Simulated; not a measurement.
**ZrO2: deformation potentials from strained cells**

Wanted: volume and shear deformation potentials of ZrO2, with elastic constants from the same runs. The cell was relaxed beforehand at this level; its volume lies 1.3 % under that of the starting entry.

Method: DFT PBEsol, scalar-relativistic, plane waves, PAW; PAW set soft_1.

This is a report of a sequence of runs, with most program output left out.

## 1. The structure

Symmetry: C2/m, No. 12, monoclinic system. Conventional cell: a = 6.122 Å, b = 8.883 Å, c = 5.707 Å, α = 90.00°, β = 121.37°, γ = 90.00°. Zr has 6 O at 2.04 to 2.16 Å nearest. Zr has 6 O at 2.08 to 2.10 Å nearest. Nearest to O lie 3 Zr at 2.08 to 2.10 Å. Nearest to O lie 3 Zr at 2.04 to 2.16 Å. Farther neighbours and most contacts between anions are not listed.

## 2. Tight relaxation

The runs that follow take small differences, which need a base closer to rest than an ordinary relaxation gives.

File input.yaml:

```yaml
crystal:
  lattice:
    - [5.3940247858, 0.0048507386, 0.010938884]
    - [-1.9240296186, 5.0393146583, 0.009577416]
    - [-1.6938968195, -2.4609238992, 4.862612101]
  atoms:
    - { symbol: Zr, position: [0.3173739664, 0.1826349411, 0.5000053449] }
    - { symbol: Zr, position: [0.6826260336, 0.8173650589, 0.4999946551] }
    - { symbol: Zr, position: [0.5, 0.0, 0.0] }
    - { symbol: O, position: [0.6739222382, 0.1739173712, 0.7689600849] }
    - { symbol: O, position: [0.533118977, 0.3743531985, 0.2859723185] }
    - { symbol: O, position: [0.1256547029, 0.9669260578, 0.7140555402] }
    - { symbol: O, position: [0.466881023, 0.6256468015, 0.7140276815] }
    - { symbol: O, position: [0.8743452971, 0.0330739422, 0.2859444598] }
    - { symbol: O, position: [0.3260777618, 0.8260826288, 0.2310399151] }
kpoints:
  mp_grid: { grid: [4, 4, 4] }
hamiltonian:
  xc: pbesol
  pseudopotentials: { kind: paw, paw: { folder: soft_1 }, xc_functional: pbe }
scf:
  occupations: { method: fixed }
output:
  forces: true
  stress: true
  eigenvalues: true
basis:
  ecutwfc: 600.0
relax:
  adjacent_minimum: "off"
  f_tol: 0.001
  max_steps: 60
  cell: { stress_tol: 0.01 }
```

The run is started by

```console
dft run input.yaml --threads 8 --pin off --max-ram 16384MiB --backend cpu --events-out ev --progress --plain --runs-dir out
```

Elapsed: 7.4 s, on 8 threads of Arm Neoverse V1, shared host; peak memory 0.94 GiB.

Little changed from the start: no atom moved by 0.005 Å and no cell edge by 0.1 %.

A gap read on the k-mesh alone can miss the band edges.

This step gave:

```yaml
free_energy: -15766.3285 eV
pressure: -8.95e-4 GPa
energy_per_atom: -1751.8143 eV
volume_per_atom: 14.72 Å³/atom
vbm_k: 0, 0, 0
cbm_k: -0.5, -0.5, 0
gap_on_the_ground_state_mesh: 4.067 eV
direct_gap_on_the_ground_state_mesh: 4.453 eV
```

## 3. Curvature at the band edges

Central differences along 13 directions give the curvature at each extremum. Two step lengths are used, which the caption names.

input.yaml, the sections that differ from step 2:

```yaml
scf:
  occupations: { method: gaussian, width: 0.01 }
  n_extra_bands: 15
output:
  eigenvalues: true
  eigenstates:
    kpoints:
      - [-0.5, -0.5, 0.0]
      - [-0.493132114, -0.502449751, -0.002156736]
      - [-0.499993824, -0.493583745, -0.003133346]
      - [-0.499986072, -0.499987806, 0.00619127]
      - [-0.495139304, -0.497195258, -0.003740653]
      - [-0.495148039, -0.506269212, 0.000690567]
      - [-0.495133823, -0.501723613, 0.002852846]
      - [-0.49515352, -0.501740858, -0.005902932]
      [... 151 more points cut here ...]
checkpoint:
  read: start.run
  write: ck
  compress: false
  write_wavefunctions: false
  write_every: 100000
# crystal, kpoints, hamiltonian, basis: as in step 2
# relax: removed
```

Elapsed: 13 s, on 8 threads; peak memory 1.3 GiB.

Numbers from this step:

| Quantity | Value |
| --- | --- |
| free energy | -15766.3286 eV |
| gap | 4.067 eV |
| least direct gap at the extrema | 4.453 eV |

Principal masses from central differences at 0.008 and 0.03 1/Å; none where several bands meet, where no mass tensor could be fitted or where the gap at the point is too small for a parabola. Band extrema:

```
      band  point    k1    k2  k3  valleys in the zone  degeneracy  E - E_VBM (eV)  direct gap there (eV)  m1 (m_e)  m2 (m_e)  m3 (m_e)  DOS mass of one valley (m_e)  conductivity mass (m_e)  non-parabolicity (1/eV)
conduction      Y  -0.5  -0.5   0                    1           1           4.067                  4.453     0.856      1.94      2.41                          1.59                     1.43                        -
conduction      Γ     0     0   0                    1           1           4.524                  4.524     0.993      1.23       5.6                           1.9                      1.5                        -
   valence      Γ     0     0   0                    1           1               0                  4.524      1.05       4.3      12.2                           3.8                     2.36                        -
```

The refined gap is 4.067 eV, within a few meV of the value on the ground-state mesh.

## 4. Strained cell: uniform, +0.5 %

Uniform scaling of the cell gives the volume potentials and the stiffness against it.

The cell differs from the one that the last finished run ended in (a 5.394 → 5.421 Å, b 5.394 → 5.421 Å, c 5.707 → 5.736 Å).

File input.yaml:

```yaml
crystal:
  lattice:
    - [5.4209949097, 0.0048749923, 0.0109935784]
    - [-1.9336497667, 5.0645112316, 0.0096253031]
    - [-1.7023663036, -2.4732285187, 4.8869251615]
  atoms:
    - { symbol: Zr, position: [0.3173739664, 0.1826349411, 0.5000053449] }
    - { symbol: Zr, position: [0.6826260336, 0.8173650589, 0.4999946551] }
    - { symbol: Zr, position: [0.5, 0.0, 0.0] }
    - { symbol: O, position: [0.6739222382, 0.1739173712, 0.7689600849] }
    - { symbol: O, position: [0.533118977, 0.3743531985, 0.2859723185] }
    - { symbol: O, position: [0.1256547029, 0.9669260578, 0.7140555402] }
    - { symbol: O, position: [0.466881023, 0.6256468015, 0.7140276815] }
    - { symbol: O, position: [0.8743452971, 0.0330739422, 0.2859444598] }
    - { symbol: O, position: [0.3260777618, 0.8260826288, 0.2310399151] }
kpoints:
  mp_grid: { grid: [4, 4, 4] }
hamiltonian:
  xc: pbesol
  pseudopotentials: { kind: paw, paw: { folder: soft_1 }, xc_functional: pbe }
scf:
  occupations: { method: gaussian, width: 0.01 }
  n_extra_bands: 9
output:
  forces: true
  stress: true
  eigenvalues: true
  eigenstates: { kpoints: [[0.5, 0.5, 0.0], [0.0, 0.0, 0.0], [0.0, 0.0, 0.0]] }
  write_potential: true
  volumetric_format: npy
basis:
  ecutwfc: 600.0
relax:
  adjacent_minimum: "off"
  f_tol: 0.002
  max_steps: 30
```

Wall time 16 s (8 threads); peak memory 0.95 GiB.

Relaxation path:

| step | energy less that of the first step (eV) | largest force component (eV/Å) |
| --- | --- | --- |
| 1 | 0.0000 | 0.1457 |
| 2 | -0.0024 | 0.0775 |
| 3 | -0.0036 | 0.0086 |
| 4 | -0.0036 | 0.0043 |
| 5 | -0.0036 | 0.0009 |

Forces are held to the 2 operations that the run works with; a distortion that breaks them can't arise in this run.

The atoms that moved most (Å):

```csv
atom,dx,dy,dz,length
O4,-0.008,-0.012,-0.007,0.016
O9,0.008,0.012,0.007,0.016
```

Final coordinates:

```
Zr O
1.0
     5.42099    0.00487    0.01099
    -1.93365    5.06451    0.00963
    -1.70237   -2.47323    4.88693
Zr O
3 6
Cartesian
  0.5152 -0.3095 2.4487
  1.2697 2.9057 2.4588
  2.7105 0.0024 0.0055
  1.9998 -1.0297 3.7597
  1.6773 1.1905 1.4090
  -2.4041 3.1337 3.4981
  0.1077 1.4057 3.4985
  4.1891 -0.5376 1.4095
  -0.2148 3.6258 1.1479
```

From the run's Fermi level; bands 1 to 36 are filled. Levels at the listed points:

```csv
k1,k2,k3,band 34 (eV),band 35 (eV),band 36 (eV),band 37 (eV),band 38 (eV),band 39 (eV)
0.5,0.5,0,-2.504,-2.422,-2.393,2.024,2.8,2.921
0,0,0,-2.4,-2.073,-2.024,2.449,2.887,3.147
0,0,0,-2.4,-2.073,-2.024,2.449,2.887,3.147
```

The pressure is -2.09 GPa.

## 5. Strained cell: uniform, -0.5 %

The same strain reversed: the difference of the two runs gives the linear term.

The cell differs from the one that the last finished run ended in (a 5.421 → 5.367 Å, b 5.421 → 5.367 Å, c 5.736 → 5.679 Å).

Changes to input.yaml since step 4:

```diff
@@ -2,5 +2,5 @@
   lattice:
-    - [5.4209949097, 0.0048749923, 0.0109935784]
-    - [-1.9336497667, 5.0645112316, 0.0096253031]
-    - [-1.7023663036, -2.4732285187, 4.8869251615]
+    - [5.3670546619, 0.0048264849, 0.0108841896]
+    - [-1.9144094705, 5.014118085, 0.0095295289]
+    - [-1.6854273354, -2.4486192797, 4.8382990405]
   atoms:
```

It took 15 s on 8 threads; peak memory 0.93 GiB; 1.9 min of CPU time.

The steps of the relaxation:

```
step  energy less that of the first step (eV)  largest force component (eV/Å)
   1                                   0.0000                          0.1524
   2                                  -0.0028                          0.0744
   3                                  -0.0037                          0.0092
   4                                  -0.0038                          0.0043
   5                                  -0.0038                          0.0010
```

The run keeps the 2 symmetry operations that it works with, so distortions that break them were not tested.

The atoms that moved most (Å):

| atom | dx | dy | dz | length |
| --- | --- | --- | --- | --- |
| O9 | -0.008 | -0.012 | -0.007 | 0.016 |
| O4 | 0.008 | 0.012 | 0.007 | 0.016 |

The relaxed structure:

```xyz
9
Lattice="5.3671 0.0048 0.0109 -1.9144 5.0141 0.0095 -1.6854 -2.4486 4.8383" Properties=species:S:1:pos:R:3 pbc="T T T"
Zr    0.5120   -0.3077    2.4244
Zr    1.2552    2.8781    2.4343
Zr    2.6835    0.0024    0.0054
O     1.9961   -0.9958    3.7369
O     1.6646    1.1803    1.3910
O    -2.3803    3.0982    3.4673
O     0.1026    1.3900    3.4677
O     4.1475   -0.5279    1.3914
O    -0.2289    3.5661    1.1218
```

From the run's Fermi level; bands 1 to 36 are filled. Levels at the listed points:

```
 k1   k2  k3  band 34 (eV)  band 35 (eV)  band 36 (eV)  band 37 (eV)  band 38 (eV)  band 39 (eV)
0.5  0.5   0        -2.551        -2.447        -2.442         2.041         2.919         3.036
  0    0   0        -2.419        -2.124        -2.041         2.533         3.002         3.205
  0    0   0        -2.419        -2.124        -2.041         2.533         3.002         3.205
```

The pressure is 2.23 GPa.

First to last step the energy falls by 0.004 eV; the largest move, 0.016 Å, is that of O9 and 1 other atom alike.

## 6. Strained cell: along x, +0.5 %

A stretch along x gives the potentials and stresses for that axis.

The cell differs from the one that the last finished run ended in (a 5.367 → 5.421 Å, b 5.367 → 5.398 Å, c 5.679 → 5.710 Å).

Changes to input.yaml since step 5:

```diff
@@ -2,5 +2,5 @@
   lattice:
-    - [5.3670546619, 0.0048264849, 0.0108841896]
-    - [-1.9144094705, 5.014118085, 0.0095295289]
-    - [-1.6854273354, -2.4486192797, 4.8382990405]
+    - [5.4209949097, 0.0048507386, 0.010938884]
+    - [-1.9336497667, 5.0393146583, 0.009577416]
+    - [-1.7023663036, -2.4609238992, 4.862612101]
   atoms:
```

Wall time 17 s (8 threads); peak memory 0.95 GiB; 2.2 min of CPU time.

The steps of the relaxation:

| step | energy less that of the first step (eV) | largest force component (eV/Å) |
| --- | --- | --- |
| 1 | 0.0000 | 0.0772 |
| 2 | -0.0007 | 0.0361 |
| 3 | -0.0009 | 0.0099 |
| 4 | -0.0009 | 0.0050 |
| 5 | -0.0009 | 0.0005 |

Forces are held to the 2 operations that the run works with; a distortion that breaks them can't arise in this run.

The relaxed structure:

```cif
data_structure
_symmetry_space_group_name_H-M 'P 1'
_symmetry_Int_Tables_number 1
_cell_length_a 5.4210
_cell_length_b 5.3976
_cell_length_c 5.7096
_cell_angle_alpha 107.103
_cell_angle_beta 107.267
_cell_angle_gamma 110.941
_cell_volume 133.16
loop_
_atom_site_label
_atom_site_type_symbol
_atom_site_fract_x
_atom_site_fract_y
_atom_site_fract_z
_atom_site_occupancy
Zr1 Zr 0.31658 0.18179 0.49906 1
Zr2 Zr 0.68342 0.81821 0.50094 1
Zr3 Zr 0.50000 0.00000 0.00000 1
O4 O 0.67256 0.17346 0.76859 1
O5 O 0.53273 0.37456 0.28594 1
O6 O 0.12567 0.96625 0.71359 1
O7 O 0.46727 0.62544 0.71406 1
O8 O 0.87433 0.03375 0.28641 1
O9 O 0.32744 0.82654 0.23141 1
```

From the run's Fermi level; bands 1 to 36 are filled. Levels at the listed points:

| k1 | k2 | k3 | band 34 (eV) | band 35 (eV) | band 36 (eV) | band 37 (eV) | band 38 (eV) | band 39 (eV) |
| --- | --- | --- | --- | --- | --- | --- | --- | --- |
| 0.5 | 0.5 | 0 | -2.511 | -2.43 | -2.405 | 2.03 | 2.845 | 2.961 |
| 0 | 0 | 0 | -2.4 | -2.086 | -2.03 | 2.49 | 2.923 | 3.164 |
| 0 | 0 | 0 | -2.4 | -2.086 | -2.03 | 2.49 | 2.923 | 3.164 |

## 7. Strained cell: along x, -0.5 %

The cell differs from the one that the last finished run ended in (a 5.421 → 5.367 Å; other edges change by under 0.2 %).

Changes to input.yaml since step 6:

```diff
@@ -2,5 +2,5 @@
   lattice:
-    - [5.4209949097, 0.0048507386, 0.010938884]
-    - [-1.9336497667, 5.0393146583, 0.009577416]
-    - [-1.7023663036, -2.4609238992, 4.862612101]
+    - [5.3670546619, 0.0048507386, 0.010938884]
+    - [-1.9144094705, 5.0393146583, 0.009577416]
+    - [-1.6854273354, -2.4609238992, 4.862612101]
   atoms:
```

Run time: 18 s. Hardware: 8 threads; peak memory 0.94 GiB; 2.3 min of CPU time.

The steps of the relaxation:

```csv
step,energy less that of the first step (eV),largest force component (eV/Å)
1,0.0000,0.0799
2,-0.0007,0.0352
3,-0.0009,0.0114
4,-0.0009,0.0060
5,-0.0009,0.0006
```

Forces are held to the 2 operations that the run works with; a distortion that breaks them can't arise in this run.

The relaxed structure:

```xyz
9
Lattice="5.3671 0.0049 0.0109 -1.9144 5.0393 0.0096 -1.6854 -2.4609 4.8626" Properties=species:S:1:pos:R:3 pbc="T T T"
Zr    0.5121   -0.3067    2.4414
Zr    1.2552    2.8899    2.4418
Zr    2.6835    0.0024    0.0055
O     1.9939   -1.0113    3.7500
O     1.6653    1.1842    1.4003
O    -2.3824    3.1184    3.4851
O     0.1019    1.3991    3.4828
O     4.1496   -0.5351    1.3980
O    -0.2267    3.5946    1.1331
```

From the run's Fermi level; bands 1 to 36 are filled. Levels at the listed points:

```csv
k1,k2,k3,band 34 (eV),band 35 (eV),band 36 (eV),band 37 (eV),band 38 (eV),band 39 (eV)
0.5,0.5,0,-2.544,-2.441,-2.433,2.037,2.872,2.994
0,0,0,-2.421,-2.112,-2.037,2.49,2.963,3.187
0,0,0,-2.421,-2.112,-2.037,2.49,2.963,3.187
```

## 8. Strained cell: along y, +0.5 %

A stretch along y gives the potentials and stresses for that axis.

The cell differs from the one that the last finished run ended in (a 5.367 → 5.394 Å, b 5.391 → 5.418 Å; other edges change by under 0.2 %).

Changes to input.yaml since step 7:

```diff
@@ -2,5 +2,5 @@
   lattice:
-    - [5.3670546619, 0.0048507386, 0.010938884]
-    - [-1.9144094705, 5.0393146583, 0.009577416]
-    - [-1.6854273354, -2.4609238992, 4.862612101]
+    - [5.3940247858, 0.0048749923, 0.010938884]
+    - [-1.9240296186, 5.0645112316, 0.009577416]
+    - [-1.6938968195, -2.4732285187, 4.862612101]
   atoms:
```

Wall time 17 s (8 threads); peak memory 0.95 GiB; 2.2 min of CPU time.

From the run's Fermi level; bands 1 to 36 are filled. Levels at the listed points:

```csv
k1,k2,k3,band 34 (eV),band 35 (eV),band 36 (eV),band 37 (eV),band 38 (eV),band 39 (eV)
0.5,0.5,0,-2.519,-2.437,-2.412,2.035,2.844,2.958
0,0,0,-2.401,-2.088,-2.035,2.481,2.92,3.174
0,0,0,-2.401,-2.088,-2.035,2.481,2.92,3.174
```

(Continued in part 2 of 2.)

[Launcher and loader lines and one remark on files are left out of these logs.]

[Logs are printed without paths, hosts, clocks, repeated set-up lines and the standing remarks that a program may print on its own settings, such as how far it seeks lower states.]

[Hosts, paths, dates, database ids (printed as entryN), source tags and the programs' standing remarks are cut or masked in the printed files.]
